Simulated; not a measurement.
# The self-interstitial P_i (6-fold void) in BP (F-43m) at charge −3, part 2 of 2

Wanted: the geometry of P_i (6-fold void) at charge −3 in BP (F-43m), and the states that it brings. We take a cell of 54 host atoms with 1 P put in.

Plane-wave PAW DFT, r2SCAN; relaxation and single points of a defect supercell at fixed charge in a uniform background.

So far: Starting point; Geometry, r2SCAN.

### Step 2. Geometry, r2SCAN (continued)

Level of this step: plane-wave PAW DFT, r2SCAN; relaxation of all atoms of a defect supercell at fixed charge in a uniform background.

The steps of the relaxation:

```csv
step,energy less that of the first step (eV),largest force component (eV/Å)
1,0.0000,9.0850
2,-3.7094,4.0549
3,-5.3814,1.3761
4,-5.8337,1.1641
5,-6.2069,0.6745
6,-6.3528,1.1557
7,-6.7675,0.8510
8,-7.0418,1.1964
9,-7.2971,0.5670
10,-7.3400,0.1537
11,-7.3428,0.1043
12,-7.3472,0.0390
13,-7.3446,0.1789
14,-7.3465,0.0876
15,-7.3475,0.0066
```

Relaxation steps 13, 14 were tried and not accepted.

The atoms that moved most (Å, from the sites as typed, ahead of the random displacement, the mean shift of all atoms taken out):

```csv
atom,dx,dy,dz,length
P50,-0.888,0.358,0.379,1.030
P55,-0.748,0.187,-0.194,0.795
B3,0.341,0.092,0.090,0.364
B1,-0.274,-0.118,0.091,0.312
B39,0.192,-0.084,-0.101,0.233
P38,0.158,0.016,0.075,0.175
B15,-0.128,0.056,-0.099,0.171
P18,-0.095,-0.040,0.073,0.126
```

The largest force component ends at 0.0066 eV/Å, within the tolerance of 0.02 eV/Å. The energy fell by 7.35 eV, counted from the randomly displaced start.

Neighbours of P55 at the end:

```csv
atom,distance (Å)
B39,1.851
B3,1.891
P50,1.983
P20,2.441
P38,2.492
B1,2.657
B45,2.761
P42,2.762
```

Among the bonds that opened: P50–B3 1.96 to 2.66 Å; P50–B39 1.96 to 3.16 Å.

Among the atoms that came to bonding distance: P50–P8 2.44 Å (from 3.21); P50–P18 2.49 Å (from 3.21).

### Step 3. Levels and charges at this geometry

This run also reports how far each state near the gap is spread.

Input file qm3.point/input.yaml:

```yaml
crystal:
  checkpoint: "../qm3.relax.run"
  host: checkpoint
total_charge: -3
basis:
  ecutwfc: 500
  xc_grid: 2
hamiltonian:
  xc: r2scan
kpoints:
  mp_grid: { grid: [2, 2, 2], shift: [0.5, 0.5, 0.5] }
scf:
  occupations: { method: fixed }
  max_iter: 60
output:
  forces: true
  eigenvalues: true
  charged_corrections:
    epsilon: 9.31
    static_epsilon: 9.42
    defect_position: [0.791667, 0.125, 0.291667]
  eigenstates: { localisation: true }
  populations: true
checkpoint:
  read: "../qm3.relax.run"
  write: "../qm3.point.run"
  compress: false
  write_wavefunctions: false
  write_every: 100000
```

On the command line:

```sh
$ dft run input.yaml --threads 4 --pin off --max-ram 7536MiB --backend cpu --events-out ev --progress --plain --runs-dir out
```

Numbers of over 12 decimals in the logs are rounded to 6 here.

Output:

```text
[...]
crystal.checkpoint: the structure is that of <dir>, a `relax` run, at its step 15: its result, under r2scan at a charge of -3 e; 55 atoms read, 0 with a starting moment; crystal.structure_sha256 for this input is
[...]
Crystal: 55 atoms, lattice volume = 630.197 Å³
Basis set: ecut = 500 eV, 16049 PW (Γ), exchange–correlation on 144×144×144 points (8 copies of the dense FFT grid, shifted against one another)
Bands: 167, of which v1, the nominal top of the filled ones, is band 112 counted from 1 (111 counted from 0)
Symmetry: 1 space group operations
[...]
k-points: 4 of 8 (time reversal used)
[...]
SCF iter   1: F=—  HF=-25468.522313 eV  |F-HF|=—  |Δ(HF+E_count)|=         —  Δρ=5.99e-7  dr2=2.09e-9  dr2_τ=4.68e-11  ethr=2.96e-12  ⟨swp⟩=3.0  Hψ=1567  notcnv=0
[...]
SCF iter   2: F=-25468.522313 eV  HF=-25468.522313 eV  |F-HF|=5.09e-10  |Δ(HF+E_count)|=  8.04e-10  Δρ=3.82e-7  dr2=8.26e-10  dr2_τ=1.53e-11  ethr=1.00e-12  ⟨swp⟩=2.0  Hψ=1132  notcnv=0
SCF 1 converged in 2 iterations: F = -25468.522313 eV  dr2 = 8.26e-10
[...]
SCF converged after 2 iterations
Free energy (F): -25468.522313 eV
[...]
Internal energy: -25468.522313 eV  (E = F + TS)
E sigma→0 (E₀):  -25468.522313 eV
Fermi energy:    11.408192 eV
[...]
--- Forces (eV/Å), atoms counted from 1 ---
  atom   1  B      0.00048437     0.00257319    -0.00064631
  atom   2  P     -0.00158603     0.00063968     0.00092551
  atom   3  B     -0.00008156    -0.00159633    -0.00098110
  [... 3 atoms left out ...]
  atom   7  B     -0.00056609     0.00027055    -0.00051490
  [... 12 atoms left out ...]
  atom  20  P     -0.00132058     0.00213652     0.00075843
  [... 17 atoms left out ...]
  atom  38  P     -0.00109327     0.00141553     0.00175669
  atom  39  B     -0.00104255    -0.00046369    -0.00075090
  [... 2 atoms left out ...]
  atom  42  P      0.00144411    -0.00148623    -0.00022384
  atom  43  B     -0.00025986     0.00004985    -0.00016556
  [... 1 atom left out ...]
  atom  45  B      0.00083782    -0.00208133    -0.00119263
  [... 4 atoms left out ...]
  atom  50  P      0.00653899    -0.00137657     0.00186304
  [... 4 atoms left out ...]
  atom  55  P     -0.00474960     0.00274470    -0.00029489
  max |Σ_I F_I| component: 1.10e-3 eV/Å
--- Charged-cell corrections in eV (Makov–Payne, q = -3.000 e, ε = 9.310 of the electrons, 9.420 with the ions) ---
[...]
E_corr1          = +2.344744  (monopole, q²α_M/2εL)
  F Makov-Payne    = n/a  (the rows are of the electrons' constant alone; dft place-levels tells what screens the charge)
[...]
--- Band table (eV) ---
[...]
[... further k-points left out ...]
--- Löwdin populations: 55 sites ---
  site symbol       q [e]
     0      B      3.7594
     1      P      4.2808
     2      B      3.7609
  [... 3 atoms left out ...]
     6      B      3.7288
  [... 12 atoms left out ...]
    19      P      4.2212
  [... 17 atoms left out ...]
    37      P      4.2176
    38      B      3.7984
  [... 2 atoms left out ...]
    41      P      4.2897
    42      B      3.7259
  [... 1 atom left out ...]
    44      B      3.7328
  [... 4 atoms left out ...]
    49      P      4.6895
  [... 4 atoms left out ...]
    54      P      4.6850
  spilling = 0.011223 (of n_electrons = 224.000000)
```

It took 25 s on 4 threads of Arm Neoverse V2, shared host; peak memory 2.6 GiB; 97 s of CPU time.

States next to the filling edge at the first k-point, on the run's own zero (eigenstates.tsv). The participation number counts the atoms that a state is spread over, of 55; bands count from 0.

```csv
spin,band,energy (eV),occupation,participation,largest share on,share
both,106,8.707,2.00,19.4,P50,0.16
both,107,9.026,2.00,37.7,P55,0.09
both,108,9.208,2.00,52.1,B27,0.04
both,109,9.468,2.00,14.5,P55,0.23
both,110,9.819,2.00,11.0,P50,0.25
both,111,11.102,2.00,50.9,P50,0.04
both,112,11.290,0.00,51.3,P30,0.03
both,113,11.345,0.00,50.7,P30,0.03
both,114,11.521,0.00,51.3,P2,0.03
both,115,11.604,0.00,45.5,P24,0.04
both,116,11.662,0.00,43.4,P10,0.04
```

Valence electrons by atom (Löwdin), nearest atoms first, with the excess over far atoms of the same element, which can also hold differences between inequivalent host sites (the log counts sites from 0):

```csv
atom,distance from the centre (Å),electrons,excess
P55,0.79,4.685,0.418
B3,1.92,3.761,0.022
B39,1.96,3.798,0.059
B45,1.97,3.733,-0.006
P20,1.98,4.221,-0.046
P38,2.00,4.218,-0.050
P50,2.75,4.689,0.422
P42,2.88,4.290,0.023
```

### Step 4. Results

* charge: −3
* total moment: none, the run has no spin polarisation
* energy gained in the first finished relaxation of this state as set up: 7.35 eV, from the start as set up
* largest displacement from the places given at the start: 1.03 Å
* neighbours of P55: B 1.85, B 1.89, P 1.98, P 2.44, P 2.49, B 2.66 Å
* states at the filling edge: highest filled above lowest empty

What this shows: At charge −3 the cell relaxes by 7.35 eV from its start (a figure that depends in part on that start) in its first finished relaxation; after the last one (r2SCAN) atoms stand up to 1.03 Å from the places given at the start. The energy fell by 7.347 eV from the randomly displaced start; against the sites as typed, P50 ends farthest off, by 1.03 Å, once the mean shift is taken out. P55 ends 0.79 Å from where it was put, so the defect's name tells the start alone. Under r2SCAN at a 2×2×2 shifted mesh, the highest filled level lies above the lowest empty one, over k-points or spin channels, which fixed occupations don't describe. Keep in mind: r2SCAN makes the gap too small and tends to spread out bound carriers.

[Logs are printed without paths, hosts, clocks, repeated set-up lines and the standing remarks that a program may print on its own settings, such as how far it seeks lower states.]

[Hosts, paths, dates, database ids (printed as entryN), source tags and the programs' standing remarks are cut or masked in the printed files.]

[A defect's name tells the site on which it was built; relaxed atoms can leave that site.]

[For some hosts the program warned that the k-mesh of the response run may be too coarse for force constants and the static dielectric constant; such warnings are not shown here.]
